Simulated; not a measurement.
# What BaThO3 (Pm-3m) distorts into

Wanted: the energy along a soft mode of BaThO3 (Pm-3m) and the structure at the end.

Main program and level: unnamed code; DFT PBEsol, scalar-relativistic, plane waves, PAW.

The database entry behind the starting cell is an old determination (1934), so it need not match the best structure at ambient conditions.

## 1. The structure

Symmetry: Pm-3m, No. 221, cubic system. The conventional cell has a = 4.480 Å, b = 4.480 Å, c = 4.480 Å, α = 90.00°, β = 90.00°, γ = 90.00°. Nearest to Ba lie 12 O at 3.17 Å. Nearest to Th lie 6 O at 2.24 Å. Nearest to O lie 2 Th at 2.24 Å and 4 Ba at 3.17 Å. Farther neighbours and most contacts between anions are not listed.

## 2. Response at finite wavevector

Stability and thermal properties need the whole zone. Linear response on a 4×4×4 q mesh gives force constants as far as a supercell of that size would, and the tensors from the zone-centre run are typed in so that the long-range dipole term is interpolated apart.

The input, input.yaml:

```yaml
crystal:
  lattice:
    - [4.48, 0.0, 0.0]
    - [0.0, 4.48, 0.0]
    - [0.0, 0.0, 4.48]
  atoms:
    - { symbol: Ba, position: [0.0, 0.0, 0.0] }
    - { symbol: Th, position: [0.5, 0.5, 0.5] }
    - { symbol: O, position: [0.5, 0.5, 0.0] }
    - { symbol: O, position: [0.0, 0.5, 0.5] }
    - { symbol: O, position: [0.5, 0.0, 0.5] }
kpoints:
  mp_grid: { grid: [8, 8, 8] }
hamiltonian:
  xc: pbesol
scf:
  occupations: { method: fixed }
output:
  eigenvalues: true
phonons:
  method: dfpt
  qmesh: [4, 4, 4]
  temperatures: { t_max: 400, t_step: 50 }
  qpath:
    path:
      - [[0.0, 0.0, 0.0], [0.0, 0.5, 0.0], [0.5, 0.5, 0.0], [0.0, 0.0, 0.0], [0.5, 0.5, 0.5], [0.0, 0.5, 0.0]]
      - [[0.5, 0.5, 0.5], [0.5, 0.5, 0.0]]
    npoints: 10
  non_analytic_term:
    high_frequency_dielectric_tensor: [[4.4035, 0.0, 0.0], [0.0, 4.4035, 0.0], [0.0, 0.0, 4.4035]]
    born_effective_charges:
      - { species: Ba, tensor: [[2.7732, 0.0, 0.0], [0.0, 2.7732, 0.0], [0.0, 0.0, 2.7732]] }
      - { species: Th, tensor: [[5.0264, 0.0, 0.0], [0.0, 5.0264, 0.0], [0.0, 0.0, 5.0264]] }
      - { species: O, tensor: [[-1.5887, 0.0, 0.0], [0.0, -1.5887, 0.0], [0.0, 0.0, -4.6221]] }
      - { species: O, tensor: [[-4.6221, 0.0, 0.0], [0.0, -1.5887, 0.0], [0.0, 0.0, -1.5887]] }
      - { species: O, tensor: [[-1.5887, 0.0, 0.0], [0.0, -4.6221, 0.0], [0.0, 0.0, -1.5887]] }
    source: "zone-centre run at this cell"
```

Command:

```console
$ dft run input.yaml --threads 8 --pin off --max-ram 16384MiB --backend cpu --events-out ev --progress --plain --runs-dir out
```

Numbers of over 12 decimals in the logs are rounded to 6 here.

Log:

```text
Engine: dft, aarch64-unknown-linux-gnu
Pseudopotentials: kind: paw
Pseudopotential: Ba, paw, valence charge 10, recommended cutoff 420 eV (normal), Ba.paw
Pseudopotential: Th, paw, valence charge 12, recommended cutoff 420 eV (normal), Th.paw
Pseudopotential: O, paw, valence charge 6, recommended cutoff 420 eV (normal), O.paw
Functional definition: PBEsol
  exchange = pbesol_x
  correlation = pbesol_c
Crystal: 5 atoms, lattice volume = 89.915 Å³
Basis set: ecut = 420 eV, 1791 PW (Γ), exchange–correlation on 60×60×60 points (8 copies of the dense FFT grid, shifted against one another)
Bands: 25, of which v1, the nominal top of the filled ones, is band 20 counted from 1 (19 counted from 0)
Symmetry: 48 space group operations
k-points: 35 of 512
Non-local potential: Ba, projectors of the file, l = 0: 3, l = 1: 2, l = 2: 2, l = 3: 2
Non-local potential: Th, projectors of the file, l = 0: 3, l = 1: 2, l = 2: 2, l = 3: 3
Non-local potential: O, projectors of the file, l = 0: 2, l = 1: 2, l = 2: 1
PAW form: soft (Blöchl's): semilocal exchange-correlation on the pseudo side does not see the compensation charge
PAW frozen core: Ba, regenerated for the run's functional, and the local potential with it (the file was generated under x = pbe(κ = 0.804, μ = 0.219515), c = pbe(β = 0.066725))
PAW frozen core: Th, regenerated for the run's functional, and the local potential with it (the file was generated under x = pbe(κ = 0.804, μ = 0.219515), c = pbe(β = 0.066725))
PAW frozen core: O, regenerated for the run's functional, and the local potential with it (the file was generated under x = pbe(κ = 0.804, μ = 0.219515), c = pbe(β = 0.066725))
PAW one-centre angular grid: Ba, 194 points (default); XC on 64 Gauss nodes
PAW one-centre angular grid: Th, 590 points (default); XC on 64 Gauss nodes
PAW one-centre angular grid: O, 110 points (default); XC on 64 Gauss nodes
Initial density: superposition of atomic densities (neutral atoms: chi_scale 0, normalization atom), corrected by the library's trained network
Initial wavefunctions: pseudopotential atomic-orbital guess
Functional: x = pbesol(κ = 0.804, μ = 0.123457), c = pbesol(β = 0.046)
SCF iter   1: F=—  HF=-20610.060581 eV  |F-HF|=—  |Δ(HF+E_count)|=         —  Δρ=1.58e-2  dr2=2.01e-1  ethr=1.77e-3  ⟨swp⟩=5.3  Hψ=3984  notcnv=0  defer=69
preconditioner: auto → Resta (q_TF=auto, 2.384 Å⁻¹)  ε∞=4.4  [insulator: Δε(μ)=2.664 eV  Ē_g=12.828 eV  n_scr=18 (ndim 8)  ℏωp=23.5 eV  f_vac=0.001  ε∞_Penn≈4.4]
SCF iter   2: F=—  HF=-20610.017630 eV  |F-HF|=—  |Δ(HF+E_count)|=   4.30e-2  Δρ=5.44e-3  dr2=1.84e-2  ethr=5.03e-4  ⟨swp⟩=2.5  Hψ=1765  notcnv=0  defer=92
SCF iter   3: F=—  HF=-20610.013556 eV  |F-HF|=—  |Δ(HF+E_count)|=   4.07e-3  Δρ=1.11e-3  dr2=1.10e-3  ethr=4.60e-5  ⟨swp⟩=2.5  Hψ=1328  notcnv=0  defer=99
SCF iter   4: F=—  HF=-20610.013446 eV  |F-HF|=—  |Δ(HF+E_count)|=   1.10e-4  Δρ=1.75e-4  dr2=1.34e-5  ethr=2.74e-6  ⟨swp⟩=2.9  Hψ=1655  notcnv=0  defer=99
SCF iter   5: F=—  HF=-20610.013448 eV  |F-HF|=—  |Δ(HF+E_count)|=   2.75e-6  Δρ=5.34e-5  dr2=3.51e-6  ethr=3.35e-8  ⟨swp⟩=2.0  Hψ=1540  notcnv=0  defer=94
SCF iter   6: F=—  HF=-20610.013446 eV  |F-HF|=—  |Δ(HF+E_count)|=   1.97e-6  Δρ=1.26e-5  dr2=2.27e-7  ethr=8.76e-9  ⟨swp⟩=2.1  Hψ=1185  notcnv=0  defer=59
SCF iter   7: F=—  HF=-20610.013446 eV  |F-HF|=—  |Δ(HF+E_count)|=  6.66e-10  Δρ=1.71e-6  dr2=5.26e-9  ethr=5.67e-10  ⟨swp⟩=2.5  Hψ=1488  notcnv=0  defer=59
SCF iter   8: F=—  HF=-20610.013446 eV  |F-HF|=—  |Δ(HF+E_count)|=  7.28e-11  Δρ=3.03e-7  dr2=7.38e-11  ethr=1.32e-11  ⟨swp⟩=2.0  Hψ=1441  notcnv=0  defer=59
SCF iter   9: F=-20610.013446 eV  HF=-20610.013446 eV  |F-HF|=1.09e-11  |Δ(HF+E_count)|=  1.46e-11  Δρ=4.52e-8  dr2=1.77e-12  ethr=1.00e-12  ⟨swp⟩=14.5  Hψ=6493  notcnv=0
SCF 1 converged in 9 iterations: F = -20610.013446 eV  dr2 = 1.77e-12
  greatest PAW one-centre occupation: 0.981 electrons in one spin orbital (limit 2), on the Th atom at site 1 (counted from 0), in its partial waves of l = 0
NSCF: frozen V_eff on 35 k-points
NSCF: frozen V_eff on 125 k-points
DFPT response loops at q = (0, 0, 0) (fractional): preconditioner auto → none (the input reference at scf.mixing.eps_inf says where Resta's filter doesn't serve); β = 0.50; Broyden in place of MSR1
NSCF: frozen V_eff on 400 k-points
DFPT response loops at q = (0, 0, 0.25) (fractional): preconditioner auto → Resta (q_TF=auto, 2.384 Å⁻¹)  ε∞=4.5 (no band partly filled); β = 1.00, the filter's whole step (`scf.mixing.beta` (0.50) is not read by the response loops at its default; to damp them type it under 1.00, their step now; it binds the ground state too); Broyden in place of MSR1
NSCF: frozen V_eff on 250 k-points
DFPT response loops at q = (0, 0, -0.5) (fractional): mixed as the last ones told, above
NSCF: frozen V_eff on 640 k-points
DFPT response loops at q = (0, 0.25, 0.25) (fractional): mixed as the last ones told, above
NSCF: frozen V_eff on 400 k-points
DFPT response loops at q = (0, 0.25, -0.5) (fractional): mixed as the last ones told, above
NSCF: frozen V_eff on 250 k-points
DFPT response loops at q = (0, -0.5, -0.5) (fractional): mixed as the last ones told, above
NSCF: frozen V_eff on 1024 k-points
DFPT response loops at q = (0.25, 0.25, 0.25) (fractional): mixed as the last ones told, above
NSCF: frozen V_eff on 640 k-points
DFPT response loops at q = (0.25, 0.25, -0.5) (fractional): mixed as the last ones told, above
NSCF: frozen V_eff on 400 k-points
DFPT response loops at q = (0.25, -0.5, -0.5) (fractional): mixed as the last ones told, above
NSCF: frozen V_eff on 250 k-points
DFPT response loops at q = (-0.5, -0.5, -0.5) (fractional): mixed as the last ones told, above
SCF converged after 9 iterations
Free energy (F): -20610.013446 eV
Harris-Foulkes:  -20610.013446 eV  (|F-HF|=1.09e-11)
Internal energy: -20610.013446 eV  (E = F + TS)
E sigma→0 (E₀):  -20610.013446 eV
Fermi energy:    10.170502 eV
--- Per-component energies (eV) ---
  E_band       = -20.509732
  E_kinetic    = 928.731737
  E_local      = -1749.453036  (includes V_loc(G=0)·N_el)
  E_nonlocal   = 364.812600
  E_hartree    = 613.512172
  E_xc         = -776.307577
  E_vxc        = -599.978630  (∫ρ·V_xc dr)
  E_paw        = -17471.502492  (= ΣΔE_a)
  E_vpaw       = -191.654002  (= ΣTr[D̂ρ^β])
  E_aug_tail   = 0.007285  (compensation charges beyond the density's cutoff)
  E_ewald      = -2520.208761
  E_core_change = 0.394625  (= ΣΔE_core)
  E_smearing   = -0.000000  (= −TS)
  E_closure    = 0.000000  (closes the sum)
  Σ components = -20610.013446   (vs F -20610.013446, Δ=0.00e0)
--- Band table (eV; the first three rows and the last of 35) ---
  k-point 0: bands = [... 16 lower, 8.0248, 10.1705, 10.1705, 10.1705, 13.0752, 13.0752, 13.2114, 13.5609, ... 1 higher]
  k-point 1: bands = [... 16 lower, 7.9830, 9.7310, 10.1313, 10.1313, 13.2685, 13.2764, 13.5371, 13.6314, ... 1 higher]
  k-point 2: bands = [... 16 lower, 7.8720, 8.7135, 10.0483, 10.0483, 13.7414, 13.7731, 13.8364, 14.4184, ... 1 higher]
  k-point 34: bands = [... 16 lower, 7.1840, 8.9978, 8.9978, 8.9978, 13.9485, 13.9485, 13.9485, 14.9910, ... 1 higher]
--- Phonons (Γ-DFPT): 4 representative perturbations + reference (Σ response iterations 12) ---
  ASR residual: 3.230e-5 → 0.000e0 eV/Å²; symmetrization residual: 2.222e-6 eV/Å²
  ASR residual per site (eV/Å²): 1.57e-5 1.17e-5 3.23e-5 3.23e-5 3.23e-5
  Γ frequencies (cm⁻¹): -132.75 -132.75 -132.75 -117.83 -117.83 -117.83 0.00 0.00 0.00 119.38 119.38 119.38 536.63 536.63 536.63
--- Phonons (arbitrary-q DFPT): 10 irreducible q on the 4×4×4 mesh ---
  q = [0.0000, 0.0000, 0.0000] (star 1, of the zone-centre solve; hermiticity 2.66e-7, symmetrization 1.10e-13): -132.75 -132.75 -132.75 -117.83 -117.83 -117.83 -0.00 -0.00 0.00 119.38 119.38 119.38 536.63 536.63 536.63
  q = [0.0000, 0.0000, 0.2500] (star 6, 9 solved perturbations in 1560 linear systems a pass and spin channel, the states on 200 of 512 k-point pairs; hermiticity 1.25e-7, symmetrization 6.62e-14): -116.14 -116.14 -93.12 -93.12 -92.75 46.03 46.03 79.68 106.25 114.06 114.06 209.43 537.08 537.08 706.53
  q = [0.0000, 0.0000, -0.5000] (star 3, 9 solved perturbations in 975 linear systems a pass and spin channel, the states on 125 of 512 k-point pairs; hermiticity 1.12e-7, symmetrization 4.42e-11): -93.06 -93.06 -81.08 -81.08 -60.55 81.94 81.94 97.00 106.34 106.34 126.62 250.44 537.48 537.48 720.54
  q = [0.0000, 0.2500, 0.2500] (star 12, 9 solved perturbations in 2460 linear systems a pass and spin channel, the states on 320 of 512 k-point pairs; hermiticity 1.46e-7, symmetrization 8.89e-15): -160.69 -122.66 -93.10 -68.55 -54.13 52.06 75.46 94.31 108.66 144.47 168.45 235.77 536.96 537.43 736.29
  q = [0.0000, 0.2500, -0.5000] (star 12, 15 solved perturbations on 200 of 512 k-point pairs; hermiticity 1.13e-7, symmetrization 4.65e-11): -171.01 -111.61 -95.75 -57.05 -32.76 83.23 89.30 99.42 102.43 168.60 194.24 262.12 536.30 537.74 754.22
  q = [0.0000, -0.5000, -0.5000] (star 3, 9 solved perturbations in 975 linear systems a pass and spin channel, the states on 125 of 512 k-point pairs; hermiticity 1.55e-7, symmetrization 5.37e-11): -198.25 -124.44 -124.44 35.02 77.67 85.30 85.30 104.16 104.16 210.67 210.67 277.03 534.28 537.96 778.08
  q = [0.2500, 0.2500, 0.2500] (star 8, 4 solved perturbations in 1376 linear systems a pass and spin channel, the states on 512 of 512 k-point pairs; hermiticity 6.47e-8, symmetrization 4.80e-14): -166.33 -154.31 -154.31 -57.23 -57.23 51.21 138.12 138.12 139.71 181.96 181.96 241.07 535.74 535.74 761.41
  q = [0.2500, 0.2500, -0.5000] (star 12, 9 solved perturbations in 2460 linear systems a pass and spin channel, the states on 320 of 512 k-point pairs; hermiticity 4.89e-8, symmetrization 4.75e-11): -178.73 -167.13 -154.58 -59.98 -57.16 35.30 136.90 145.99 182.77 193.42 205.46 256.71 534.51 534.53 778.84
  q = [0.2500, -0.5000, -0.5000] (star 6, 9 solved perturbations in 1560 linear systems a pass and spin channel, the states on 200 of 512 k-point pairs; hermiticity 4.63e-8, symmetrization 5.34e-11): -203.28 -176.37 -176.37 -56.85 -56.85 -22.47 146.06 181.67 181.67 222.40 222.40 260.38 531.39 532.97 797.56
  q = [-0.5000, -0.5000, -0.5000] (star 1, 4 solved perturbations in 350 linear systems a pass and spin channel, the states on 125 of 512 k-point pairs; hermiticity 6.40e-8, symmetrization 5.31e-11): -208.30 -208.30 -208.30 -57.32 -57.32 -57.32 190.31 190.31 190.31 243.27 243.27 243.27 528.46 528.46 813.22
  sum rule: each row above includes the acoustic sum rule's correction from the zone centre's row sums; it moved no ω² by more than (0.74 cm⁻¹)²
  mesh force constants: q→R imaginary residual 1.12e-18; ASR residual 3.230e-5 → 0.000e0 eV/Å²; symmetrization residual 3.197e-14 eV/Å²
  interpolated dispersion: 63 rows × 15 modes
  density of states and harmonic sums: on the 16×16×16 q-mesh, interpolated from the force constants of a 4×4×4 supercell (with the dipole–dipole term of supplied tensors)
  largest difference from the sums on the solved wave vectors: F 8.19e-3 eV, S 2.97e-5 and C_V 8.69e-6 eV/K
  zero-point energy: 0.176013 eV/cell   skipped modes (ω ≤ 0): 826, of them read as no rigid motion or as one in doubt: 823 (4.974e0 modes/cell left out, lowest -208.30 cm⁻¹)   left out of the sums: 3.32e-1 of the cell's modes: C_V's classical limit lies that fraction below 3 k_B per atom; for a crystal, a wire or a layer, F and S can be off by more, and a phonons.interpolated_qmesh denser along its periods is the remedy for the sampling
```

Wall time 8.9 min (8 threads of Arm Neoverse V1, shared host); peak memory 3 GiB; 68 min of CPU time.

This step gave:

```
gap on the k-mesh                                       : 2.905 eV
volume per atom                                         : 17.98 Å³
sum-rule residual before enforcement                    : 3.23e-5 eV/Å²
lowest frequency on the path                            : -208.3 cm⁻¹
point group                                             : m-3m
highest frequency on the path or at a solved wavevector : 813.2 cm⁻¹
highest optical mode at the zone centre (no LO-TO term) : 536.6 cm⁻¹
lowest optical zone-centre mode                         : -132.8 cm⁻¹
lowest mode on the q mesh (acoustic modes at Γ apart)   : -208.3 cm⁻¹
```

Frequencies (cm⁻¹) solved at each irreducible wavevector; negative means imaginary. Frequencies by wavevector, by row:

| q in reciprocal lattice units | star | mode 1 | mode 2 | mode 3 | mode 4 | mode 13 | mode 14 | mode 15 |
| --- | --- | --- | --- | --- | --- | --- | --- | --- |
| 0 0 0 | 1 | -132.8 | -132.8 | -132.8 | -117.8 | 536.6 | 536.6 | 536.6 |
| 0 0 0.25 | 6 | -116.1 | -116.1 | -93.1 | -93.1 | 537.1 | 537.1 | 706.5 |
| 0 0 -0.5 | 3 | -93.1 | -93.1 | -81.1 | -81.1 | 537.5 | 537.5 | 720.5 |
| 0 0.25 0.25 | 12 | -160.7 | -122.7 | -93.1 | -68.5 | 537 | 537.4 | 736.3 |
| 0 0.25 -0.5 | 12 | -171 | -111.6 | -95.8 | -57 | 536.3 | 537.7 | 754.2 |
| 0 -0.5 -0.5 | 3 | -198.2 | -124.4 | -124.4 | 35 | 534.3 | 538 | 778.1 |
| 0.25 0.25 0.25 | 8 | -166.3 | -154.3 | -154.3 | -57.2 | 535.7 | 535.7 | 761.4 |
| 0.25 0.25 -0.5 | 12 | -178.7 | -167.1 | -154.6 | -60 | 534.5 | 534.5 | 778.8 |
| 0.25 -0.5 -0.5 | 6 | -203.3 | -176.4 | -176.4 | -56.9 | 531.4 | 533 | 797.6 |
| -0.5 -0.5 -0.5 | 1 | -208.3 | -208.3 | -208.3 | -57.3 | 528.5 | 528.5 | 813.2 |

Interpolated from a 4×4×4 q mesh, with the LO-TO term (at Γ the limit along the path; where Γ stands inside the path, tables give the limit on arrival). Phonon branches along the path, in cm⁻¹:

| point | branch 1 | branch 2 | branch 3 | branch 4 | branch 12 | branch 13 | branch 14 | branch 15 |
| --- | --- | --- | --- | --- | --- | --- | --- | --- |
| Γ | -133 | -133 | -118 | -118 | 157 | 537 | 537 | 692 |
| halfway | -116 | -116 | -93 | -93 | 209 | 537 | 537 | 706 |
| X | -93 | -93 | -81 | -81 | 250 | 538 | 538 | 720 |
| halfway | -171 | -112 | -96 | -57 | 262 | 536 | 538 | 754 |
| M | -198 | -124 | -124 | 35 | 277 | 534 | 538 | 778 |
| halfway | -161 | -123 | -93 | -68 | 236 | 537 | 537 | 736 |
| Γ | -133 | -133 | -118 | -118 | 157 | 537 | 537 | 692 |
| halfway | -166 | -154 | -154 | -57 | 241 | 536 | 536 | 761 |
| R | -208 | -208 | -208 | -57 | 243 | 528 | 528 | 813 |
| halfway | -179 | -167 | -155 | -60 | 257 | 534 | 534 | 779 |
| X | -93 | -93 | -81 | -81 | 250 | 538 | 538 | 720 |
| jump to R | -208 | -208 | -208 | -57 | 243 | 528 | 528 | 813 |
| halfway | -203 | -176 | -176 | -57 | 260 | 531 | 533 | 798 |
| M | -198 | -124 | -124 | 35 | 277 | 534 | 538 | 778 |

Symmetry leaves 10 wavevectors to solve. The lowest mode among them, the acoustic zeros apart, lies at q = (-0.5, -0.5, -0.5) and is imaginary, 208.3i cm⁻¹, so the energy falls along it.

## 3. The mode frozen in, largest atomic shift 0 Å

The mode followed lies at q = (-0.5, -0.5, -0.5) with frequency 208.3i cm⁻¹ and is 3-fold degenerate, the softest among the wavevectors solved. At small amplitude the distorted cell has space group no. 140 by a symmetry search on the positions. The undistorted cell that holds it gives the zero of energy on the same k mesh.

System of this step: BaThO3. Symmetry: Pm-3m, No. 221, cubic system. Conventional cell: a = 4.480 Å, b = 4.480 Å, c = 4.480 Å, α = 90.00°, β = 90.00°, γ = 90.00°. Ba has 12 O at 3.17 Å nearest. Th has 6 O at 2.24 Å nearest. O has 2 Th at 2.24 Å and 4 Ba at 3.17 Å nearest. Farther neighbours and most contacts between anions are not listed.

The input, input.yaml:

```yaml
crystal:
  lattice:
    - [4.48, 4.48, 0.0]
    - [4.48, 0.0, 4.48]
    - [4.48, 0.0, -4.48]
  atoms:
    - { symbol: Ba, position: [0.0, 0.0, 0.0] }
    - { symbol: Ba, position: [0.0, 0.5, 0.5] }
    - { symbol: Th, position: [0.5, 0.25, 0.75] }
    - { symbol: Th, position: [0.5, 0.75, 0.25] }
    - { symbol: O, position: [0.5, 0.0, 0.0] }
    - { symbol: O, position: [0.5, 0.5, 0.5] }
    - { symbol: O, position: [0.5, 0.0, 0.5] }
    - { symbol: O, position: [0.5, 0.5, 0.0] }
    - { symbol: O, position: [0.0, 0.5, 0.0] }
    - { symbol: O, position: [0.0, 0.0, 0.5] }
kpoints:
  mp_grid: { grid: [6, 6, 6] }
hamiltonian:
  xc: pbesol
scf:
  occupations: { method: gaussian, width: 0.02 }
output:
  forces: true
  stress: true
  eigenvalues: true
```

Log:

```text
[...]
Crystal: 10 atoms, lattice volume = 179.831 Å³
Basis set: ecut = 420 eV, 3527 PW (Γ), exchange–correlation on 90×90×90 points (8 copies of the dense FFT grid, shifted against one another)
Bands: 50, of which v1, the nominal top of the filled ones, is band 40 counted from 1 (39 counted from 0)
Symmetry: 96 space group operations
[...]
k-points: 16 of 216
[...]
k-point 0: bands = [... 36 lower, 8.9978, 10.1706, 10.1706, 10.1706, 13.0752, 13.0752, 13.2115, 13.5610, ... 5 higher]
  k-point 1: bands = [... 36 lower, 8.9141, 9.9243, 9.9243, 9.9512, 13.3100, 13.3100, 13.5692, 13.8176, ... 5 higher]
  k-point 2: bands = [... 36 lower, 8.6987, 9.2907, 9.2907, 9.3730, 13.7501, 13.7501, 14.1021, 14.3894, ... 5 higher]
  k-point 15: bands = [... 36 lower, 8.8246, 9.1818, 9.8327, 9.9024, 14.6411, 14.6428, 14.6748, 14.8849, ... 5 higher]
[key lines of the parts left out:]
SCF converged after 6 iterations
Free energy (F): -41220.026628 eV
Fermi energy:    11.622923 eV
P = ⅓ Tr σ = 5.4575 GPa (54.575 kbar)
```

It took 2.2 s on 8 threads; peak memory 0.73 GiB; 15 s of CPU time.

Numbers from this step:

* pressure: 5.457 GPa
* energy from the undistorted cell: 0 meV/atom

At this level the gap is 2.90 eV on the k-mesh of the self-consistent run, which can miss the band edges.

(Continued in part 2 of 3.)

[Logs are printed without paths, hosts, clocks, repeated set-up lines and the standing remarks that a program may print on its own settings, such as how far it seeks lower states.]

[Hosts, paths, dates, database ids (printed as entryN), source tags and the programs' standing remarks are cut or masked in the printed files.]
